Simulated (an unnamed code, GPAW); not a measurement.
**Optical response of a layer of BeI2 (model structure)**

Wanted: the polarisability per area and the absorbance of a BeI2 (model structure) sheet. The cell was made here by substitution or stacking, whether or not such a phase is known. The cell is first relaxed with the unnamed code.

Method: DFT, PBE, plane-wave PAW (GPAW data sets), scalar-relativistic, RPA, optical limit, in GPAW 26.7.0.

### 1. Starting point

The cell holds 3 atoms: 2 I and 1 Be. Cell: a = 3.740 Å, b = 3.740 Å, c = 30.015 Å, α = 90.0°, β = 90.0°, γ = 120.0°. All Mg replaced by Be in a single layer of MgI2. Vacuum lies along c. The height across the vacuum is the one that the program set for its solve, not the one typed.

### 2. Relaxation

Spectra hang on bond lengths, so the cell is first brought to its minimum.

This step: DFT, PBE, plane-wave PAW, default files, scalar-relativistic, relaxation (unnamed code).

File input.yaml:

```yaml
crystal:
  lattice:
    - [3.7398329389, 0.0, 0.0]
    - [-1.8699164694, 3.238790331, 0.0]
    - [0.0, 0.0, 19.44]
  atoms:
    - { symbol: I, position: [0.0, 0.0, 0.57992526] }
    - { symbol: I, position: [0.6666666667, 0.3333333333, 0.42007474] }
    - { symbol: Be, position: [0.3333333333, 0.6666666667, 0.5] }
  periodic: [true, true, false]
kpoints:
  mp_grid: { grid: [7, 7, 1] }
scf:
  occupations: { method: fermi_dirac, width: 0.05 }
hamiltonian:
  xc: pbe
output:
  forces: true
  stress: true
relax:
  f_tol: 0.02
  max_steps: 50
  cell: {}
```

Launch:

```sh
> dft run input.yaml --threads 1 --pin off --max-ram 4096MiB --backend cpu --events-out ev --progress --plain --runs-dir out
```

Numbers of over 12 decimals in the logs are rounded to 6 here.

What it wrote:

```text
Warning: crystal.periodic: the lattice vector that does not repeat stood 0.000° off the slab's normal, 19.440 Å along it as the deck builds it. The run solves the slab on a vector along the normal, 30.015 Å long, with every atom where it was (on the deck's vector they left 16.33 Å outside them, and the widest stretch free of ions among them is 1.55 Å). A fractional position that the run reports is one of the run's ce [...]
crystal.periodic: the lattice vector that does not repeat stood 0.000° off the slab's normal, 19.440 Å along it as the deck builds it. The run solves the slab on a vector along the normal, 30.015 Å long, with every atom where it was (on the deck's vector they left 16.33 Å outside them, and the widest stretch free of ions among them is 1.55 Å). A fractional position that the run reports is one of the run's cell, which [...]
Engine: dft, x86_64-unknown-linux-gnu
Pseudopotentials: kind: paw
Pseudopotential: I, paw, valence charge 17, recommended cutoff 420 eV (normal), I.paw
Pseudopotential: Be, paw, valence charge 2, recommended cutoff 420 eV (normal), Be.paw
Functional definition: PBE
  parameter kappa = 0.804
  parameter beta = 0.066725
  exchange = pbe_x(kappa = kappa, mu = beta*pi^2/3)
  correlation = pbe_c(beta = beta)
Crystal: 3 atoms, lattice volume = 363.558 Å³
Basis set: ecut = 420 eV, 7133 PW (Γ), exchange–correlation on 50×50×432 points (8 copies of the dense FFT grid, shifted against one another)
Bands: 22, of which v1, the nominal top of the filled ones, is band 18 counted from 1 (17 counted from 0)
Symmetry: 12 space group operations
Space group: P-3m1 (ITA 164), of the structure as read, at distance tolerance 7.1e-5 Å
k-points: 8 of 49
Non-local potential: I, projectors of the file, l = 0: 2, l = 1: 2, l = 2: 2, l = 3: 2
Non-local potential: Be, projectors of the file, l = 0: 2, l = 1: 2, l = 2: 1
PAW form: soft (Blöchl's): semilocal exchange-correlation on the pseudo side does not see the compensation charge
PAW one-centre angular grid: I, 590 points (default); XC on 64 Gauss nodes
PAW one-centre angular grid: Be, 110 points (default); XC on 64 Gauss nodes
Initial density: superposition of atomic densities (neutral atoms: chi_scale 0, normalization atom), corrected by the library's trained network
Initial wavefunctions: pseudopotential atomic-orbital guess
Functional: x = pbe(κ = 0.804, μ = 0.219515), c = pbe(β = 0.066725)
SCF iter   1: F=—  HF=-15119.407922 eV  |F-HF|=—  |Δ(HF+E_count)|=         —  Δρ=8.43e-4  dr2=1.27e-2  ethr=1.77e-3  ⟨swp⟩=17.2  Hψ=1561  notcnv=0
preconditioner: auto → none  [insulator: Δε(μ)=2.399 eV  Ē_g=9.715 eV  σ=0.050 eV  W_gap=1.00  n_scr=16 (ndim 8)  ℏωp=7.8 eV  f_vac=0.757  D(μ)=0.00/eV (n_scr^D=0)  ε∞_Penn≈1.6]
SCF iter   2: F=—  HF=-15119.407843 eV  |F-HF|=—  |Δ(HF+E_count)|=   7.92e-5  Δρ=7.73e-4  dr2=1.14e-2  ethr=3.52e-5  ⟨swp⟩=5.0  Hψ=563  notcnv=0
SCF iter   3: F=—  HF=-15119.405524 eV  |F-HF|=—  |Δ(HF+E_count)|=   2.32e-3  Δρ=2.34e-4  dr2=2.53e-4  ethr=3.16e-5  ⟨swp⟩=3.0  Hψ=279  notcnv=0
SCF iter   4: F=—  HF=-15119.406083 eV  |F-HF|=—  |Δ(HF+E_count)|=   5.60e-4  Δρ=8.63e-5  dr2=2.69e-5  ethr=7.02e-7  ⟨swp⟩=4.1  Hψ=439  notcnv=0
SCF iter   5: F=—  HF=-15119.406178 eV  |F-HF|=—  |Δ(HF+E_count)|=   9.49e-5  Δρ=1.61e-5  dr2=8.06e-7  ethr=7.47e-8  ⟨swp⟩=4.1  Hψ=400  notcnv=0
SCF iter   6: F=-15119.406185 eV  HF=-15119.406185 eV  |F-HF|=3.34e-8  |Δ(HF+E_count)|=   6.27e-6  Δρ=3.41e-6  dr2=3.47e-8  ethr=2.78e-10  ⟨swp⟩=8.2  Hψ=861  notcnv=0
SCF 1 converged in 6 iterations: F = -15119.406185 eV  dr2 = 3.47e-8
  greatest PAW one-centre occupation: 0.999 electrons in one spin orbital (limit 2), on the I atom at site 1 (counted from 0), in its partial waves of l = 2
relax step   1: F+E_penalty+E_count = -15119.40618463 eV  Δ(F+E_penalty+E_count) = +0.000e0 eV  max|allowed force component| = 1.827e-1 eV/Å  Δτ_max = 0.0000 Å  P = +2.048 N/m  Ω = 363.558 Å³  fix = [c, alpha, beta]  reactions: c +0.000 N/m  (6 SCF iters, dr2 threshold 1.00e-7 eV, accepted)
Crystal: 3 atoms, lattice volume = 386.578 Å³
Basis set: ecut = 420 eV, 7601 PW (Γ), exchange–correlation on 50×50×432 points (8 copies of the dense FFT grid, shifted against one another)
Initial density: handed on by an earlier stage of this run
Initial wavefunctions: those handed on with the density
iter 1 solved again at ethr=1.12e-4 eV; its pass at ethr=3.10e-3 eV (dr2=4.02e-2 eV) is discarded
SCF iter   1: F=—  HF=-15119.265787 eV  |F-HF|=—  |Δ(HF+E_count)|=         —  Δρ=3.71e-3  dr2=4.19e-2  ethr=1.12e-4  ⟨swp⟩=3.2  Hψ=1504  notcnv=0
preconditioner: auto → none  [insulator: Δε(μ)=2.707 eV  Ē_g=9.857 eV  σ=0.050 eV  W_gap=1.00  n_scr=16 (ndim 8)  ℏωp=7.6 eV  f_vac=0.772  D(μ)=0.00/eV (n_scr^D=0)  ε∞_Penn≈1.6]
SCF iter   2: F=—  HF=-15119.253782 eV  |F-HF|=—  |Δ(HF+E_count)|=   1.20e-2  Δρ=1.48e-3  dr2=5.36e-3  ethr=1.12e-4  ⟨swp⟩=2.9  Hψ=276  notcnv=0
SCF iter   3: F=—  HF=-15119.253456 eV  |F-HF|=—  |Δ(HF+E_count)|=   3.26e-4  Δρ=5.69e-4  dr2=3.19e-3  ethr=1.49e-5  ⟨swp⟩=3.0  Hψ=343  notcnv=0
SCF iter   4: F=—  HF=-15119.252762 eV  |F-HF|=—  |Δ(HF+E_count)|=   6.94e-4  Δρ=2.24e-4  dr2=1.28e-4  ethr=8.86e-6  ⟨swp⟩=3.9  Hψ=352  notcnv=0
SCF iter   5: F=—  HF=-15119.252839 eV  |F-HF|=—  |Δ(HF+E_count)|=   7.70e-5  Δρ=5.42e-5  dr2=7.55e-6  ethr=3.54e-7  ⟨swp⟩=3.5  Hψ=366  notcnv=0
SCF iter   6: F=-15119.252840 eV  HF=-15119.252841 eV  |F-HF|=1.27e-8  |Δ(HF+E_count)|=   1.09e-6  Δρ=7.86e-6  dr2=1.22e-7  ethr=8.33e-10  ⟨swp⟩=6.0  Hψ=913  notcnv=0
SCF 2 converged in 6 iterations: F = -15119.252840 eV  dr2 = 1.22e-7
relax step   2: F+E_penalty+E_count = -15119.25284049 eV  Δ(F+E_penalty+E_count) = +1.533e-1 eV  max|allowed force component| = 1.403e0 eV/Å  Δτ_max = 0.1950 Å  P = +1.419 N/m  Ω = 386.578 Å³  energy of the carried Pulay correction = -6.122e-4 eV  fix = [c, alpha, beta]  (6 SCF iters, dr2 threshold 3.00e-7 eV, rejected (line search))
Crystal: 3 atoms, lattice volume = 374.431 Å³
Basis set: ecut = 420 eV, 7313 PW (Γ), exchange–correlation on 50×50×432 points (8 copies of the dense FFT grid, shifted against one another)
iter 1 solved again at ethr=6.52e-5 eV; its pass at ethr=3.10e-3 eV (dr2=2.35e-2 eV) is discarded
SCF iter   1: F=—  HF=-15119.450168 eV  |F-HF|=—  |Δ(HF+E_count)|=         —  Δρ=2.73e-3  dr2=2.32e-2  ethr=6.52e-5  ⟨swp⟩=3.2  Hψ=1511  notcnv=0
preconditioner: auto → none  [insulator: Δε(μ)=2.608 eV  Ē_g=9.753 eV  σ=0.050 eV  W_gap=1.00  n_scr=16 (ndim 8)  ℏωp=7.7 eV  f_vac=0.759  D(μ)=0.00/eV (n_scr^D=0)  ε∞_Penn≈1.6]
SCF iter   2: F=—  HF=-15119.443865 eV  |F-HF|=—  |Δ(HF+E_count)|=   6.30e-3  Δρ=1.14e-3  dr2=2.64e-3  ethr=6.44e-5  ⟨swp⟩=2.4  Hψ=262  notcnv=0
SCF iter   3: F=—  HF=-15119.443503 eV  |F-HF|=—  |Δ(HF+E_count)|=   3.62e-4  Δρ=3.84e-4  dr2=9.87e-4  ethr=7.33e-6  ⟨swp⟩=3.5  Hψ=358  notcnv=0
SCF iter   4: F=—  HF=-15119.443356 eV  |F-HF|=—  |Δ(HF+E_count)|=   1.47e-4  Δρ=1.57e-4  dr2=2.12e-4  ethr=2.74e-6  ⟨swp⟩=3.4  Hψ=307  notcnv=0
SCF iter   5: F=—  HF=-15119.443318 eV  |F-HF|=—  |Δ(HF+E_count)|=   3.84e-5  Δρ=5.17e-5  dr2=5.42e-6  ethr=5.90e-7  ⟨swp⟩=3.1  Hψ=285  notcnv=0
SCF iter   6: F=—  HF=-15119.443333 eV  |F-HF|=—  |Δ(HF+E_count)|=   1.48e-5  Δρ=1.65e-5  dr2=4.73e-7  ethr=1.51e-8  ⟨swp⟩=2.9  Hψ=364  notcnv=0
SCF iter   7: F=—  HF=-15119.443373 eV  |F-HF|=—  |Δ(HF+E_count)|=   4.00e-5  Δρ=5.89e-6  dr2=4.53e-8  ethr=1.32e-9  ⟨swp⟩=3.1  Hψ=379  notcnv=0
SCF iter   8: F=—  HF=-15119.443373 eV  |F-HF|=—  |Δ(HF+E_count)|=  3.91e-10  Δρ=6.90e-7  dr2=2.02e-9  ethr=1.26e-10  ⟨swp⟩=3.0  Hψ=391  notcnv=0
SCF iter   9: F=—  HF=-15119.443373 eV  |F-HF|=—  |Δ(HF+E_count)|=  7.06e-10  Δρ=2.17e-7  dr2=1.29e-10  ethr=5.61e-12  ⟨swp⟩=3.8  Hψ=358  notcnv=0
SCF iter  10: F=-15119.443373 eV  HF=-15119.443373 eV  |F-HF|=2.73e-11  |Δ(HF+E_count)|=  7.28e-12  Δρ=2.49e-8  dr2=1.56e-12  ethr=1.00e-12  ⟨swp⟩=9.0  Hψ=1010  notcnv=0
SCF 3 converged in 10 iterations: F = -15119.443373 eV  dr2 = 1.56e-12
relax step   3: F+E_penalty+E_count = -15119.44337284 eV  Δ(F+E_penalty+E_count) = -3.719e-2 eV  max|allowed force component| = 1.396e-1 eV/Å  Δτ_max = 0.0488 Å  P = +1.116 N/m  Ω = 374.431 Å³  energy of the carried Pulay correction = -2.939e-4 eV  fix = [c, alpha, beta]  reactions: c +0.000 N/m  (10 SCF iters, accepted)
[...]
relax step   4: F+E_penalty+E_count = -15119.45477587 eV  Δ(F+E_penalty+E_count) = -1.140e-2 eV  max|allowed force component| = 3.942e-2 eV/Å  Δτ_max = 0.0064 Å  P = +0.399 N/m  Ω = 381.113 Å³  energy of the carried Pulay correction = -4.703e-4 eV  fix = [c, alpha, beta]  reactions: c +0.000 N/m  (6 SCF iters, dr2 threshold 3.00e-7 eV, accepted)
[...]
relax step   5: F+E_penalty+E_count = -15119.45645523 eV  Δ(F+E_penalty+E_count) = -1.679e-3 eV  max|allowed force component| = 1.297e-3 eV/Å  Δτ_max = 0.0018 Å  P = +0.023 N/m  Ω = 385.054 Å³  energy of the carried Pulay correction = -5.728e-4 eV  fix = [c, alpha, beta]  reactions: c +0.000 N/m  (5 SCF iters, dr2 threshold 2.32e-7 eV, accepted)
Basis set: ecut = 420 eV, 7553 PW (Γ), exchange–correlation on 54×54×432 points (8 copies of the dense FFT grid, shifted against one another)
Initial wavefunctions: pseudopotential atomic-orbital guess (no wavefunctions were taken with the density)
iter 1 solved again at ethr=1.63e-6 eV; its pass at ethr=3.10e-3 eV (dr2=5.86e-4 eV) is discarded
SCF iter   1: F=—  HF=-15119.437601 eV  |F-HF|=—  |Δ(HF+E_count)|=         —  Δρ=4.03e-4  dr2=1.96e-5  ethr=1.63e-6  ⟨swp⟩=4.9  Hψ=2114  notcnv=0
preconditioner: auto → none  [insulator: Δε(μ)=2.590 eV  Ē_g=9.570 eV  σ=0.050 eV  W_gap=1.00  n_scr=16 (ndim 8)  ℏωp=7.6 eV  f_vac=0.760  D(μ)=0.00/eV (n_scr^D=0)  ε∞_Penn≈1.6]
SCF iter   2: F=—  HF=-15119.449892 eV  |F-HF|=—  |Δ(HF+E_count)|=   1.23e-2  Δρ=2.02e-4  dr2=7.60e-6  ethr=5.44e-8  ⟨swp⟩=4.0  Hψ=343  notcnv=0
SCF iter   3: F=—  HF=-15119.454855 eV  |F-HF|=—  |Δ(HF+E_count)|=   4.96e-3  Δρ=9.51e-5  dr2=4.38e-6  ethr=2.11e-8  ⟨swp⟩=4.2  Hψ=383  notcnv=0
SCF iter   4: F=—  HF=-15119.456411 eV  |F-HF|=—  |Δ(HF+E_count)|=   1.56e-3  Δρ=4.04e-5  dr2=5.86e-7  ethr=1.22e-8  ⟨swp⟩=3.5  Hψ=328  notcnv=0
SCF iter   5: F=—  HF=-15119.456925 eV  |F-HF|=—  |Δ(HF+E_count)|=   5.15e-4  Δρ=1.04e-5  dr2=2.10e-8  ethr=1.63e-9  ⟨swp⟩=3.0  Hψ=263  notcnv=0
SCF iter   6: F=—  HF=-15119.456984 eV  |F-HF|=—  |Δ(HF+E_count)|=   5.87e-5  Δρ=2.06e-6  dr2=1.55e-9  ethr=5.83e-11  ⟨swp⟩=4.6  Hψ=400  notcnv=0
SCF iter   7: F=—  HF=-15119.456990 eV  |F-HF|=—  |Δ(HF+E_count)|=   5.53e-6  Δρ=2.91e-7  dr2=1.71e-10  ethr=4.30e-12  ⟨swp⟩=3.9  Hψ=327  notcnv=0
SCF iter   8: F=-15119.456990 eV  HF=-15119.456990 eV  |F-HF|=1.67e-9  |Δ(HF+E_count)|=   2.92e-7  Δρ=2.31e-8  dr2=3.52e-12  ethr=1.00e-12  ⟨swp⟩=7.6  Hψ=1065  notcnv=0
SCF 6 converged in 8 iterations: F = -15119.456990 eV  dr2 = 3.52e-12
relax step   6: F+E_penalty+E_count = -15119.45698985 eV  Δ(F+E_penalty+E_count) = -5.346e-4 eV  max|allowed force component| = 1.339e-3 eV/Å  Δτ_max = 0.0000 Å  P = +0.021 N/m  Ω = 385.054 Å³  fix = [c, alpha, beta]  reactions: c +0.000 N/m  stress off target by 2.11e-2 N/m on what of the cell is left free  SCF on the basis re-selected at this cell (its energy is not comparable with the rows above)  (8 SCF iters)
basis re-selected at this cell: Δ(F+E_penalty+E_count) = -5.346e-4 eV, ΔP = -0.002 N/m vs the last step (what re-selecting the basis moved, of the pressure what is left beyond the Pulay correction that the steps carried, after the strain that the cell walked since its last selection, with what the two solves' SCF thresholds leave and, on support functions, any second-order correction that the steps lacked; it is no measure of the basis error at this ecutwfc). The dense FFT grid was sized anew with the basis: this SCF ran on 27×27×216 points, the steps before it on 25×25×216, so part of this shift can come from that change (see relax.cell in the input reference). [rest of the remark cut]
SCF converged after 8 iterations
Free energy (F): -15119.456990 eV
Harris-Foulkes:  -15119.456990 eV  (|F-HF|=1.67e-9)
Internal energy: -15119.456990 eV  (E = F + TS)
E sigma→0 (E₀):  -15119.456990 eV
Fermi energy:    -4.535060 eV
--- Per-component energies (eV) ---
  E_band       = -1167.963705
  E_kinetic    = 394.883694
  E_local      = -55989.561558  (includes V_loc(G=0)·N_el)
  E_nonlocal   = -177.806123
  E_hartree    = 27857.383537
  E_xc         = -274.390767
  E_vxc        = -276.126058  (∫ρ·V_xc dr)
  E_paw        = -9691.660914  (= ΣΔE_a)
  E_vpaw       = -834.121066  (= ΣTr[D̂ρ^β])
  E_aug_tail   = -0.000002  (compensation charges beyond the density's cutoff)
  E_ewald      = 22761.695144
  E_smearing   = -0.000000  (= −TS)
  E_closure    = -0.000000  (closes the sum)
  Σ components = -15119.456990   (vs F -15119.456990, Δ=0.00e0)
--- Forces (eV/Å), atoms counted from 1 ---
  atom   1  I      0.00000000     0.00000000    -0.00133913
  atom   2  I     -0.00000000    -0.00000000     0.00133913
  atom   3  Be     0.00000000     0.00000000     0.00000000
  max |Σ_I F_I| component: 4.63e-18 eV/Å
--- 2D stress c σ (N/m, compression-positive) ---
        0.021095      -0.000000       0.000000
       -0.000000       0.021095       0.000000
        0.000000       0.000000       0.000000
  P = ½ c Tr σ = 0.0211 N/m
--- Relaxed structure (5 steps of the walk, 4 accepted, 1 SCFs on fresh bases) ---
  F+E_penalty+E_count = -15119.45698985 eV   max|allowed force component| = 1.339e-3 eV/Å   (the final SCF, on the basis selected at the relaxed cell)
  cell:  # Å, volume = 385.0541 Å³
    - [3.848810, -2.9708575993905216e-11, 0]
    - [-1.924405, 3.333167, 0]
    - [0, 0, 30.0149882176]
  atoms:
    - { symbol: I, position: [0, 0, 0.374251] }
    - { symbol: I, position: [0.666667, 0.333333, 0.273425] }
    - { symbol: Be, position: [0.333333, 0.666667, 0.323838] }
```

It took 15 s on 1 thread of AMD EPYC 9R45, shared host; peak memory 0.57 GiB.

With the open boundary the program solves in a cell lengthened to 30.0 Å along the normal; volumes below are of that cell.

Step by step:

```
step  energy less that of the first step (eV)  largest force component (eV/Å)  volume (Å³)
   1                                   0.0000                          0.1827       363.56
   2                                   0.1533                          1.4025       386.58
   3                                  -0.0372                          0.1396       374.43
   4                                  -0.0486                          0.0394       381.11
   5                                  -0.0503                          0.0013       385.05
  6*                                  -0.0508                          0.0013       385.05
```

Relaxation steps marked * repeat the geometry before them on a plane-wave basis chosen anew for their cell, so energy and pressure can jump there. Relaxation step 2 was tried and not accepted.

The run keeps the 12 symmetry operations that it works with, so distortions that break them were not tested.

```
cell as run  before  after  change
      a (Å)   3.740  3.849  +2.9 %
      b (Å)   3.740  3.849  +2.9 %
```

The atoms that moved most (Å, along periodic axes as changes of fractional coordinates times the final cell, across vacuum about the mean position):

| atom | dx | dy | dz | length |
| --- | --- | --- | --- | --- |
| I1 | 0.000 | 0.000 | -0.041 | 0.041 |
| I2 | 0.000 | 0.000 | 0.041 | 0.041 |

Final coordinates:

```
I Be
1.0
     3.84881    0.00000    0.00000
    -1.92441    3.33317    0.00000
     0.00000    0.00000   30.01499
I Be
2 1
Direct
  0.00000 0.00000 0.37425
  0.66667 0.33333 0.27343
  0.33333 0.66667 0.32384
```

The relaxation ends with a largest force component of 0.0013 eV/Å.

(Part 1 of 2 ends here.)

[Machine, clock and banner lines and Python warnings are left out of the logs.]

[Logs are printed without paths, hosts, clocks, repeated set-up lines and the standing remarks that a program may print on its own settings, such as how far it seeks lower states.]

[Hosts, paths, dates, database ids (printed as entryN), source tags and the programs' standing remarks are cut or masked in the printed files.]
